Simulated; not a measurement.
**Charge state 0 of Sb_Si in SiC (P6_3mc)**

Wanted: the geometry of Sb_Si at charge 0 in SiC (P6_3mc), and the states that it brings. We take a cell of 108 host atoms with 1 Si taken out and 1 Sb put in.

Calculated with an electronic-structure code; plane-wave PAW DFT, r2SCAN; relaxation and single points of a defect supercell.

**1. The starting structure**

The cell holds 108 atoms: 53 Si, 54 C and 1 Sb. Its edges and angles: a = 9.236 Å, b = 9.236 Å, c = 15.108 Å, α = 90.0°, β = 90.0°, γ = 120.0°. It derives from SiC (space group P6_3mc). Nearest the centre at fractional (0.667, 0.667, 0.500): Sb101 at 0.00 Å, C71 at 1.89 Å, C107 at 1.89 Å, C59 at 1.89 Å, C104 at 1.89 Å, Si77 at 3.08 Å, Si53 at 3.08 Å, Si5 at 3.08 Å.

Known beforehand: the electronic dielectric constant, (7.09, 7.09, 7.35), and the static one, (10.43, 10.43, 10.95), computed on the host (DFPT, PBEsol, on the r2SCAN cell), and a cell off the functional's own equilibrium shifts the ionic part.

The cell's shortest repeat is 9.2 Å.

The total moment is held at 1 μB.

**2. Relaxation, r2SCAN**

Each atom starts 0.05 Å or so off its site in a random direction: a symmetric start keeps its symmetry, and would miss off-centre moves and Jahn–Teller distortions. Forces are taken at one point at (¼, ¼, ¼). The electron count is odd, so at least one spin is unpaired; this run locks the moment at 1 μB.

q0_M1.relax/input.yaml

```yaml
crystal:
  lattice:
    - [3.07866498, 0.0, 0.0]
    - [-1.53933249, 2.66620208, 0.0]
    - [0.0, 0.0, 15.1078644]
  atoms:
    - { symbol: Si, position: [0.33333333, 0.66666667, 0.8329854] }
    - { symbol: Si, position: [0.66666667, 0.33333333, 0.3329854] }
    - { symbol: Si, position: [0.66666667, 0.33333333, 0.66650102] }
    - { symbol: Si, position: [0.33333333, 0.66666667, 0.16650102] }
    - { symbol: Si, position: [0.0, 0.0, 0.49972248] }
    - { symbol: Si, position: [0.0, 0.0, 0.99972248] }
    - { symbol: C, position: [0.0, 0.0, 0.87436694] }
    - { symbol: C, position: [0.0, 0.0, 0.37436694] }
    - { symbol: C, position: [0.33333333, 0.66666667, 0.70799668] }
    - { symbol: C, position: [0.66666667, 0.33333333, 0.20799668] }
    - { symbol: C, position: [0.66666667, 0.33333333, 0.54152848] }
    - { symbol: C, position: [0.33333333, 0.66666667, 0.04152848] }
  supercell: [3, 3, 1]
  defects: [{ substitution: { at: 100, symbol: Sb } }]
basis:
  ecutwfc: 500
  xc_grid: 2
hamiltonian:
  xc: r2scan
  pseudopotentials: { kind: paw, paw: { folder: soft_1 } }
kpoints:
  mp_grid: { grid: [1, 1, 1], shift: [0.25, 0.25, 0.25] }
magnetization:
  spin_polarized: true
  initial_magnetization: 1
  spin_locking: { lock_magnetization: hard }
scf:
  occupations: { method: fixed }
  max_iter: 60
output:
  forces: true
  charged_corrections:
    epsilon: [7.09, 7.09, 7.35]
    static_epsilon: [10.43, 10.43, 10.95]
relax:
  f_tol: 0.02
  max_steps: 80
  random_displacement: { amplitude: 0.05, seed: 2391 }
checkpoint:
  write: "../q0_M1.relax.run"
  compress: false
  write_wavefunctions: true
  write_every: 100000
```

Launch:

```
dft run input.yaml --threads 4 --pin off --max-ram 15073MiB --backend cpu --events-out ev --progress --plain --runs-dir out
```

Numbers of over 12 decimals in the logs are rounded to 6 here.

What it wrote:

```text
[... repeated set-up lines and file paths are left out, and long positions are rounded to six places ...]
Warning: This run holds its total moment fixed (magnetization.spin_locking.lock_magnetization: hard) and mixes its density by anderson or broyden (scf.mixing.algorithm, typed or taken by auto). [...]
Engine: dft, aarch64-unknown-linux-gnu
Pseudopotentials: kind: paw
Pseudopotential: Si, paw, valence charge 4, recommended cutoff 500 eV (meta_gga), soft_1/Si.paw
Pseudopotential: C, paw, valence charge 4, recommended cutoff 500 eV (meta_gga), soft_1/C.paw
Pseudopotential: Sb, paw, valence charge 15, recommended cutoff 500 eV (meta_gga), soft_1/Sb.paw
Functional definition: r2SCAN
  parameter k0 = 0.174
  parameter k1 = 0.065
  parameter a1 = 4.9479
  exchange = r2scan_x(k0 = k0, k1 = k1, a1 = a1)
  correlation = r2scan_c
Crystal: 108 atoms, lattice volume = 1116.095 Å³
Basis set: ecut = 500 eV, 28399 PW (Γ), exchange–correlation on 144×144×240 points (8 copies of the dense FFT grid, shifted against one another)
Bands: 330, of which v1, the nominal top of the filled ones, is band 222 counted from 1 (221 counted from 0)
Symmetry: 1 space group operations
k-points: 1
Non-local potential: Si, projectors of the file, l = 0: 2, l = 1: 2, l = 2: 1
Non-local potential: C, projectors of the file, l = 0: 2, l = 1: 2, l = 2: 1
Non-local potential: Sb, projectors of the file, l = 0: 2, l = 1: 2, l = 2: 2, l = 3: 1
PAW form: soft (Blöchl's): semilocal exchange-correlation on the pseudo side does not see the compensation charge
PAW frozen core: Si, regenerated for the run's functional (the file was generated under x = pbe(κ = 0.804, μ = 0.219515), c = pbe(β = 0.066725))
PAW frozen core: C, regenerated for the run's functional (the file was generated under x = pbe(κ = 0.804, μ = 0.219515), c = pbe(β = 0.066725))
PAW frozen core: Sb, regenerated for the run's functional (the file was generated under x = pbe(κ = 0.804, μ = 0.219515), c = pbe(β = 0.066725))
PAW one-centre angular grid: Si, 302 points (default); XC on 160 Gauss nodes
PAW one-centre angular grid: C, 302 points (default); XC on 219 of its mesh's 2255 points in the sphere
PAW one-centre angular grid: Sb, 590 points (default); XC on 160 Gauss nodes
Initial density: superposition of atomic densities (chi_scale 0.1, normalization cell)
Starting moments: Σ|m| = 1 μB on 108 of 108 sites
Initial wavefunctions: pseudopotential atomic-orbital guess
Functional: x = r2scan, c = r2scan; τ floored in thin density (d = 2e-4 eV/Å³)
SCF iter   1: F=—  HF=-54060.018907 eV  |F-HF|=—  |Δ(HF+E_count)|=         —  Δρ=7.25e-2 (↑7.20e-2 ↓7.25e-2)  dr2=2.89e2  dr2_τ=7.56e0  dr2_m=3.53e-3  M=1.000 μB ∫|m|=1.001 μB  β_m=1.20  ethr=3.10e-3  ⟨swp⟩=5.0  Hψ=2244  notcnv=0  defer=210
preconditioner: auto → Resta (q_TF=auto, 2.339 Å⁻¹)  ε∞=3.8  [insulator: Δε(μ)=0.100 eV  Ē_g=13.787 eV  n_scr=244 (ndim 8)  ℏωp=23.1 eV  f_vac=0.000  ε∞_Penn≈3.8]
spin=Collinear: Resta preconditioning applied to the charge; magnetization (m = ρ↑ − ρ↓) channel mixes plain (no charge-response kernel on spin).
SCF iter   2: F=—  HF=-54002.772844 eV  |F-HF|=—  |Δ(HF+E_count)|=    5.72e1  Δρ=4.20e-2 (↑4.19e-2 ↓4.20e-2)  dr2=9.44e1  dr2_τ=3.92e-1  dr2_m=5.07e-4  M=1.000 μB ∫|m|=1.097 μB  β_m=1.20  ethr=3.10e-3  ⟨swp⟩=3.0  Hψ=1123  notcnv=0  defer=212  κ⁻¹=1.0e0(r=1)
SCF iter   3: F=—  HF=-53984.956024 eV  |F-HF|=—  |Δ(HF+E_count)|=    1.78e1  Δρ=1.57e-2 (↑1.57e-2 ↓1.57e-2)  dr2=7.75e0  dr2_τ=3.46e-2  dr2_m=1.73e-4  M=1.000 μB ∫|m|=1.173 μB  β_m=1.20  ethr=3.10e-3  ⟨swp⟩=3.0  Hψ=1012  notcnv=0  defer=211  κ⁻¹=6.1e-2(r=2)
SCF iter   4: F=—  HF=-53985.684187 eV  |F-HF|=—  |Δ(HF+E_count)|=   7.28e-1  Δρ=1.04e-2 (↑1.04e-2 ↓1.04e-2)  dr2=2.73e0  dr2_τ=1.48e-2  dr2_m=8.68e-5  M=1.000 μB ∫|m|=1.163 μB  β_m=1.20  ethr=1.75e-3  ⟨swp⟩=3.0  Hψ=1006  notcnv=0  defer=213  κ⁻¹=3.6e-3(r=3)
SCF iter   5: F=—  HF=-53986.143512 eV  |F-HF|=—  |Δ(HF+E_count)|=   4.59e-1  Δρ=1.26e-3 (↑1.26e-3 ↓1.24e-3)  dr2=8.08e-2  dr2_τ=7.75e-4  dr2_m=8.26e-5  M=1.000 μB ∫|m|=1.141 μB  β_m=1.20  ethr=6.16e-4  ⟨swp⟩=3.0  Hψ=900  notcnv=0  defer=212  κ⁻¹=1.4e-4(r=4)
SCF iter   6: F=—  HF=-53986.154127 eV  |F-HF|=—  |Δ(HF+E_count)|=   1.06e-2  Δρ=6.54e-4 (↑6.41e-4 ↓6.54e-4)  dr2=1.98e-2  dr2_τ=1.23e-4  dr2_m=1.71e-4  M=1.000 μB ∫|m|=1.148 μB  β_m=1.20  ethr=1.82e-5  ⟨swp⟩=3.0  Hψ=746  notcnv=0  defer=213  κ⁻¹=4.4e-5(r=5)
SCF iter   7: F=—  HF=-53986.154662 eV  |F-HF|=—  |Δ(HF+E_count)|=   5.35e-4  Δρ=5.57e-4 (↑5.52e-4 ↓5.57e-4)  dr2=1.03e-2  dr2_τ=4.75e-5  dr2_m=2.02e-5  M=1.000 μB ∫|m|=1.145 μB  β_m=1.20  ethr=4.47e-6  ⟨swp⟩=2.5  Hψ=673  notcnv=0  defer=213  κ⁻¹=5.2e-6(r=6)
SCF iter   8: F=—  HF=-53986.156930 eV  |F-HF|=—  |Δ(HF+E_count)|=   2.27e-3  Δρ=1.66e-4 (↑1.66e-4 ↓1.56e-4)  dr2=3.31e-3  dr2_τ=4.91e-6  dr2_m=4.06e-5  M=1.000 μB ∫|m|=1.144 μB  β_m=1.20  ethr=2.32e-6  ⟨swp⟩=2.0  Hψ=889  notcnv=0  defer=213  κ⁻¹=6.6e-7(r=7)
SCF iter   9: F=—  HF=-53986.156506 eV  |F-HF|=—  |Δ(HF+E_count)|=   4.24e-4  Δρ=7.78e-5 (↑7.78e-5 ↓7.71e-5)  dr2=2.46e-4  dr2_τ=1.14e-6  dr2_m=6.66e-7  M=1.000 μB ∫|m|=1.144 μB  β_m=1.20  ethr=7.47e-7  ⟨swp⟩=1.5  Hψ=661  notcnv=0  defer=211  κ⁻¹=6.5e-7(r=8)
SCF iter  10: F=—  HF=-53986.156565 eV  |F-HF|=—  |Δ(HF+E_count)|=   5.87e-5  Δρ=2.93e-5 (↑2.93e-5 ↓2.65e-5)  dr2=1.08e-4  dr2_τ=2.83e-7  dr2_m=1.85e-6  M=1.000 μB ∫|m|=1.143 μB  β_m=1.20  ethr=5.55e-8  ⟨swp⟩=2.0  Hψ=895  notcnv=0  defer=212  κ⁻¹=3.8e-7(r=8)
SCF iter  11: F=—  HF=-53986.156560 eV  |F-HF|=—  |Δ(HF+E_count)|=   4.87e-6  Δρ=1.47e-5 (↑1.47e-5 ↓1.42e-5)  dr2=7.52e-6  dr2_τ=3.52e-8  dr2_m=5.47e-8  M=1.000 μB ∫|m|=1.143 μB  β_m=1.20  ethr=2.26e-9  ⟨swp⟩=3.0  Hψ=2020  notcnv=0  κ⁻¹=1.0e-6(r=8)
SCF iter  12: F=-53986.156557 eV  HF=-53986.156557 eV  |F-HF|=3.13e-7  |Δ(HF+E_count)|=   2.38e-6  Δρ=7.22e-6 (↑7.12e-6 ↓7.22e-6)  dr2=1.99e-6  dr2_τ=9.09e-9  dr2_m=2.53e-8  M=1.000 μB ∫|m|=1.143 μB  ethr=1.70e-9  ⟨swp⟩=3.5  Hψ=1545  notcnv=0
SCF 1 converged in 12 iterations: F = -53986.156557 eV  dr2 = 1.99e-6
  greatest PAW one-centre occupation: 0.996 electrons in one spin orbital (limit 2), on the Sb atom at site 100 (counted from 0), in its partial waves of l = 2
relax step   1: F+E_penalty+E_count = -53986.15655707 eV  Δ(F+E_penalty+E_count) = +0.000e0 eV  max|allowed force component| = 6.464e0 eV/Å  Δτ_max = 0.0000 Å  (12 SCF iters, dr2 threshold 1.00e-5 eV, accepted)
[... the SCF cycles and remarks between the steps are left out from here to the last step ...]
relax step   2: F+E_penalty+E_count = -53990.49833954 eV  Δ(F+E_penalty+E_count) = -4.342e0 eV  max|allowed force component| = 1.397e0 eV/Å  Δτ_max = 0.1720 Å  (8 SCF iters, dr2 threshold 1.00e-4 eV, accepted)
relax step   3: F+E_penalty+E_count = -53991.27658530 eV  Δ(F+E_penalty+E_count) = -7.782e-1 eV  max|allowed force component| = 1.920e-1 eV/Å  Δτ_max = 0.0538 Å  (7 SCF iters, dr2 threshold 1.00e-4 eV, accepted)
relax step   4: F+E_penalty+E_count = -53991.28168114 eV  Δ(F+E_penalty+E_count) = -5.096e-3 eV  max|allowed force component| = 3.150e-2 eV/Å  Δτ_max = 0.0065 Å  (7 SCF iters, dr2 threshold 2.30e-6 eV, accepted)
SCF iter   1: F=—  HF=-53991.282420 eV  |F-HF|=—  |Δ(HF+E_count)|=         —  Δρ=6.31e-5 (↑6.31e-5 ↓6.22e-5)  dr2=1.87e-4  dr2_τ=3.89e-5  dr2_m=1.09e-6  M=1.000 μB ∫|m|=1.146 μB  β_m=1.20  ethr=4.88e-7  ⟨swp⟩=5.0  Hψ=1250  notcnv=0  defer=213
SCF iter   2: F=—  HF=-53991.282438 eV  |F-HF|=—  |Δ(HF+E_count)|=   1.79e-5  Δρ=4.66e-5 (↑4.66e-5 ↓4.58e-5)  dr2=9.88e-5  dr2_τ=1.13e-7  dr2_m=1.91e-7  M=1.000 μB ∫|m|=1.146 μB  β_m=1.20  ethr=4.22e-8  ⟨swp⟩=2.0  Hψ=1109  notcnv=0  defer=213  κ⁻¹=1.0e0(r=1)
SCF iter   3: F=—  HF=-53991.281977 eV  |F-HF|=—  |Δ(HF+E_count)|=   4.61e-4  Δρ=2.20e-5 (↑2.15e-5 ↓2.20e-5)  dr2=2.10e-5  dr2_τ=4.26e-8  dr2_m=1.02e-8  M=1.000 μB ∫|m|=1.146 μB  β_m=1.20  ethr=2.23e-8  ⟨swp⟩=2.5  Hψ=886  notcnv=0  defer=208  κ⁻¹=2.7e-1(r=2)
SCF iter   4: F=—  HF=-53991.281974 eV  |F-HF|=—  |Δ(HF+E_count)|=   2.42e-6  Δρ=8.76e-6 (↑7.46e-6 ↓8.76e-6)  dr2=2.94e-6  dr2_τ=9.14e-9  dr2_m=2.48e-8  M=1.000 μB ∫|m|=1.146 μB  β_m=1.20  ethr=4.75e-9  ⟨swp⟩=2.0  Hψ=811  notcnv=0  defer=208  κ⁻¹=1.3e-2(r=3)
SCF iter   5: F=—  HF=-53991.281975 eV  |F-HF|=—  |Δ(HF+E_count)|=   5.35e-7  Δρ=3.27e-6 (↑3.27e-6 ↓3.13e-6)  dr2=3.84e-7  dr2_τ=1.44e-9  dr2_m=1.74e-9  M=1.000 μB ∫|m|=1.146 μB  β_m=1.20  ethr=6.63e-10  ⟨swp⟩=2.0  Hψ=885  notcnv=0  defer=208  κ⁻¹=8.8e-4(r=4)
SCF iter   6: F=—  HF=-53991.281975 eV  |F-HF|=—  |Δ(HF+E_count)|=   9.36e-8  Δρ=1.44e-6 (↑1.44e-6 ↓1.42e-6)  dr2=6.10e-8  dr2_τ=3.54e-10  dr2_m=1.64e-9  M=1.000 μB ∫|m|=1.146 μB  β_m=1.20  ethr=2.26e-11  ⟨swp⟩=4.0  Hψ=1879  notcnv=0  κ⁻¹=3.2e-4(r=5)
SCF iter   7: F=-53991.281975 eV  HF=-53991.281975 eV  |F-HF|=1.30e-9  |Δ(HF+E_count)|=   1.65e-8  Δρ=8.07e-7 (↑8.07e-7 ↓7.62e-7)  dr2=2.37e-8  dr2_τ=9.97e-11  dr2_m=2.71e-10  M=1.000 μB ∫|m|=1.146 μB  ethr=1.38e-11  ⟨swp⟩=3.0  Hψ=1489  notcnv=0
SCF 5 converged in 7 iterations: F = -53991.281975 eV  dr2 = 2.37e-8
relax step   5: F+E_penalty+E_count = -53991.28197494 eV  Δ(F+E_penalty+E_count) = -2.938e-4 eV  max|allowed force component| = 1.006e-2 eV/Å  Δτ_max = 0.0016 Å  (7 SCF iters, accepted)
NSCF: frozen V_eff on 1 k-points
the band table was solved once a step of the walk had ended and its energy, with any forces and stress, was formed, with the checks that follow a solve (3556 applications of the Hamiltonian). They found nothing against the state; [...]
iter 1 solved again at ethr=5.35e-12 eV; its pass at ethr=3.10e-3 eV (dr2=2.37e-8 eV) is discarded
SCF iter   1: F=—  HF=-53991.281975 eV  |F-HF|=—  |Δ(HF+E_count)|=         —  Δρ=8.07e-7 (↑8.07e-7 ↓7.63e-7)  dr2=2.37e-8  dr2_τ=9.97e-11  dr2_m=2.72e-10  M=1.000 μB ∫|m|=1.146 μB  β_m=1.20  ethr=5.35e-12  ⟨swp⟩=1.0  Hψ=1834  notcnv=0
SCF iter   2: F=-53991.281975 eV  HF=-53991.281975 eV  |F-HF|=3.43e-9  |Δ(HF+E_count)|=   2.94e-9  Δρ=5.79e-7 (↑5.79e-7 ↓5.66e-7)  dr2=1.18e-8  dr2_τ=5.02e-11  dr2_m=3.26e-11  M=1.000 μB ∫|m|=1.146 μB  ethr=5.35e-12  ⟨swp⟩=2.0  Hψ=1111  notcnv=0
SCF 6 converged in 2 iterations: F = -53991.281975 eV  dr2 = 1.18e-8
NSCF: frozen V_eff on 1 k-points
the band table was solved once a step of the walk had ended and its energy, with any forces and stress, was formed, with the checks that follow a solve (2136 applications of the Hamiltonian). They found nothing against the state; [...]
SCF converged after 2 iterations
Stability not checked: this state was not tested for a lower state beside it, because the mixer in use, unlike msr1, does not test its closes by its own steps (another_mixer; see scf.mixing.algorithm and scf.lower_state_search)
Magnetization: 1.0000 μB (222.0000 up, 221.0000 down)
Absolute magnetization: 1.1502 μB (∫|ρ↑−ρ↓|, with the PAW one-centre terms)
Spin contamination: 0.0008 ħ² per cell (⟨S²⟩ above its minimum at these occupations)
Per-site moments (μB) at R_I (Å): [(0.0014685, 0.775942), (0.00228861, 0.776177), (0.00440322, 0.774796), [... 105 left out ...]
Free energy (F): -53991.281975 eV
Harris-Foulkes:  -53991.281975 eV  (|F-HF|=3.43e-9)
Internal energy: -53991.281975 eV  (E = F + TS)
E sigma→0 (E₀):  -53991.281975 eV
Fermi energy:    12.282976 (↑ 12.282976, ↓ 9.303558) eV
--- Per-component energies (eV) ---
  E_band       = 1239.770969
  E_kinetic    = 7345.963487
  E_local      = -7167.441477  (includes V_loc(G=0)·N_el)
  E_nonlocal   = 2754.971860
  E_hartree    = 2649.531846
  E_xc         = -5520.173153
  E_vxc        = -6412.409381  (∫ρ·V_xc dr)
  E_paw        = -37528.039468  (= ΣΔE_a)
  E_vpaw       = -879.964519  (= ΣTr[D̂ρ^β])
  E_aug_tail   = 0.000834  (compensation charges beyond the density's cutoff)
  E_vtau       = 299.587183  (kinetic-family band-sum trace: ∫τ·v_τ [+ j·A + Jᵃ·Aᵃ] dr)
  E_ewald      = -16521.213218
  E_core_change = -4.882687  (= ΣΔE_core)
  E_smearing   = -0.000000  (= −TS)
  E_closure    = 0.000000  (closes the sum)
  Σ components = -53991.281975   (vs F -53991.281975, Δ=0.00e0)
--- Forces (eV/Å), atoms counted from 1 ---
  atom   1  Si     0.00265196    -0.00114674    -0.00007986
  atom   2  Si    -0.00083040     0.00060739    -0.00355868
  [... 2 atoms left out ...]
  atom   5  Si    -0.00509959     0.00123984    -0.00431676
  [... 47 atoms left out ...]
  atom  53  Si    -0.00128025     0.00210371    -0.00387610
  [... 5 atoms left out ...]
  atom  59  C      0.00461441    -0.00094187     0.00164709
  [... 5 atoms left out ...]
  atom  65  Si     0.00382097    -0.00015299     0.00292185
  [... 5 atoms left out ...]
  atom  71  C     -0.00012806     0.00043079     0.00005463
  [... 5 atoms left out ...]
  atom  77  Si    -0.00042264    -0.00450265     0.00255645
  [... 11 atoms left out ...]
  atom  89  Si    -0.00440952     0.00062550     0.00023423
  [... 11 atoms left out ...]
  atom 101  Sb    -0.01004124     0.00220457    -0.00534649
  [... 2 atoms left out ...]
  atom 104  C     -0.00000984    -0.00215026     0.00332922
  [... 2 atoms left out ...]
  atom 107  C      0.00510014    -0.00125555     0.00287561
  [... 1 atom left out ...]
  max |Σ_I F_I| component: 6.08e-2 eV/Å
--- Band table (eV) ---
  k-point 0 ↑: bands = ["-20.4639", "-20.4546", "-20.4526", "-20.3691", [... 322 left out ...] "18.2806", "18.3063", "18.3439", "18.3808"]
  k-point 0 ↓: bands = ["-20.4604", "-20.4513", "-20.4443", "-20.3638", [... 322 left out ...] "18.2992", "18.3214", "18.3632", "18.4045"]
--- Relaxed structure (5 steps of the walk, 5 accepted, 0 SCFs on fresh bases) ---
  F+E_penalty+E_count = -53991.28197494 eV   max|allowed force component| = 1.006e-2 eV/Å
  atoms:
    - { symbol: Si, position: [0.112106, 0.221092, 0.832921] }
    - { symbol: Si, position: [0.222256, 0.112703, 0.332046] }
    [... 2 atoms left out ...]
    - { symbol: Si, position: [0.004407, 0.006033, 0.499314] }
    [... 47 atoms left out ...]
    - { symbol: Si, position: [0.328111, 0.329780, 0.499344] }
    [... 5 atoms left out ...]
    - { symbol: C, position: [0.545129, 0.424975, 0.545806] }
    [... 5 atoms left out ...]
    - { symbol: Si, position: [0.328864, 0.667183, 0.499591] }
    [... 5 atoms left out ...]
    - { symbol: C, position: [0.546460, 0.787598, 0.545720] }
    [... 5 atoms left out ...]
    - { symbol: Si, position: [0.667031, 0.005394, 0.499605] }
    [... 11 atoms left out ...]
    - { symbol: Si, position: [0.666432, 0.329090, 0.499803] }
    [... 11 atoms left out ...]
    - { symbol: Sb, position: [0.666692, 0.667359, 0.499292] }
    [... 2 atoms left out ...]
    - { symbol: C, position: [0.666440, 0.668796, 0.362822] }
    [... 2 atoms left out ...]
    - { symbol: C, position: [0.908989, 0.788796, 0.545736] }
    [... 1 atom left out ...]
```

Wall time 8.2 min (4 threads of Arm Neoverse V1, shared host); peak memory 5.3 GiB.

Relaxation path:

| step | energy less that of the first step (eV) | largest force component (eV/Å) |
| --- | --- | --- |
| 1 | 0.0000 | 6.4636 |
| 2 | -4.3418 | 1.3969 |
| 3 | -5.1200 | 0.1920 |
| 4 | -5.1251 | 0.0315 |
| 5 | -5.1254 | 0.0101 |

The atoms that moved most (Å, from the sites as typed, ahead of the random displacement, the mean shift of all atoms taken out):

| atom | dx | dy | dz | length |
| --- | --- | --- | --- | --- |
| C104 | -0.015 | 0.015 | -0.174 | 0.175 |
| C59 | -0.009 | -0.157 | 0.065 | 0.171 |
| C107 | 0.132 | 0.086 | 0.064 | 0.170 |
| C71 | -0.132 | 0.077 | 0.064 | 0.166 |
| Si62 | -0.043 | 0.030 | -0.056 | 0.077 |
| Si51 | 0.007 | -0.034 | 0.062 | 0.071 |
| Si99 | 0.032 | 0.009 | 0.062 | 0.070 |
| Si98 | 0.018 | 0.033 | -0.056 | 0.067 |

The largest force component ends at 0.0101 eV/Å, within the tolerance of 0.02 eV/Å. The energy fell by 5.13 eV, counted from the randomly displaced start.

Neighbours of Sb101 at the end:

| atom | distance (Å) |
| --- | --- |
| C71 | 2.047 |
| C107 | 2.061 |
| C104 | 2.062 |
| C59 | 2.062 |
| Si65 | 3.119 |
| Si77 | 3.121 |
| Si29 | 3.122 |
| Si53 | 3.123 |
| Si89 | 3.123 |
| Si5 | 3.124 |
| Si50 | 3.140 |
| Si63 | 3.143 |
| Si98 | 3.144 |
| Si62 | 3.150 |
| Si99 | 3.159 |
| Si51 | 3.161 |

(Part 1 of 2 ends here.)

[Logs are printed without paths, hosts, clocks, repeated set-up lines and the standing remarks that a program may print on its own settings, such as how far it seeks lower states.]

[Hosts, paths, dates, database ids (printed as entryN), source tags and the programs' standing remarks are cut or masked in the printed files.]

[A defect's name tells the site on which it was built; relaxed atoms can leave that site.]

[For some hosts the program warned that the k-mesh of the response run may be too coarse for force constants and the static dielectric constant; such warnings are not shown here.]
